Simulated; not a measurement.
Computed results, one entry a study.

### How FeS2 (Pyrite) absorbs and reflects light

The cell holds 12 atoms: 4 Fe and 8 S. Cell: a = 5.417 Å, b = 5.417 Å, c = 5.417 Å, α = 90.0°, β = 90.0°, γ = 90.0°.

- method: DFT, PBE, plane-wave PAW, default files, scalar-relativistic, independent-particle optical response without local fields
- program: unnamed code
- settings: response mesh 4×4×4, line width 0.1 eV, cutoff 420 eV, Fermi-Dirac occupations, smearing width 0.05 eV
- cost: 1 run, 5.4 min in all on 4 threads of Intel Xeon 6975P-C (Granite Rapids), shared host (the runs of this entry)
- notes: This run has no spin polarisation, although Fe can carry a moment. Excitons and phonon-assisted transitions are missing, and so are local fields; PBE gaps are as a rule too small, which pulls the onset down and ε∞ up. Distinct maxima of Im ε, read by a parabola through the highest points, lie at 2.00 eV (33), 3.58 eV (19), 7.26 eV (9.1) and 9.41 eV (8.1). The run has no spin polarisation; magnetic order or correlation, untested here, could change the spectrum.
- electronic dielectric constant ε∞, mean over x, y and z (by symmetry where fewer were run) (independent particles): 20.6
- absorption onset, first axis (α over 10⁴ cm⁻¹, or the direct gap if that lies higher): 1.27 eV
- main peak of Im epsilon, first axis: 2.00 eV
- photocurrent from vertical transitions in a film 500 nm thick on a perfect mirror (two passes), AM1.5G, no front reflection, all carriers collected: 40.0 mA/cm²

At this level (PBE, independent particles) FeS2 has ε∞ = 20.6 and n = 4.78 at 1550 nm; absorption sets in near 1.3 eV, and Im ε peaks at 2.0 eV. The absorption coefficient passes 10⁴ cm⁻¹ only at 1.27 eV, 0.61 eV above the least direct gap: the lowest transitions are weak or forbidden for this polarisation, or few states take part.

[Hosts, paths, dates, database ids (printed as entryN), source tags and the programs' standing remarks are cut or masked in the printed files.]
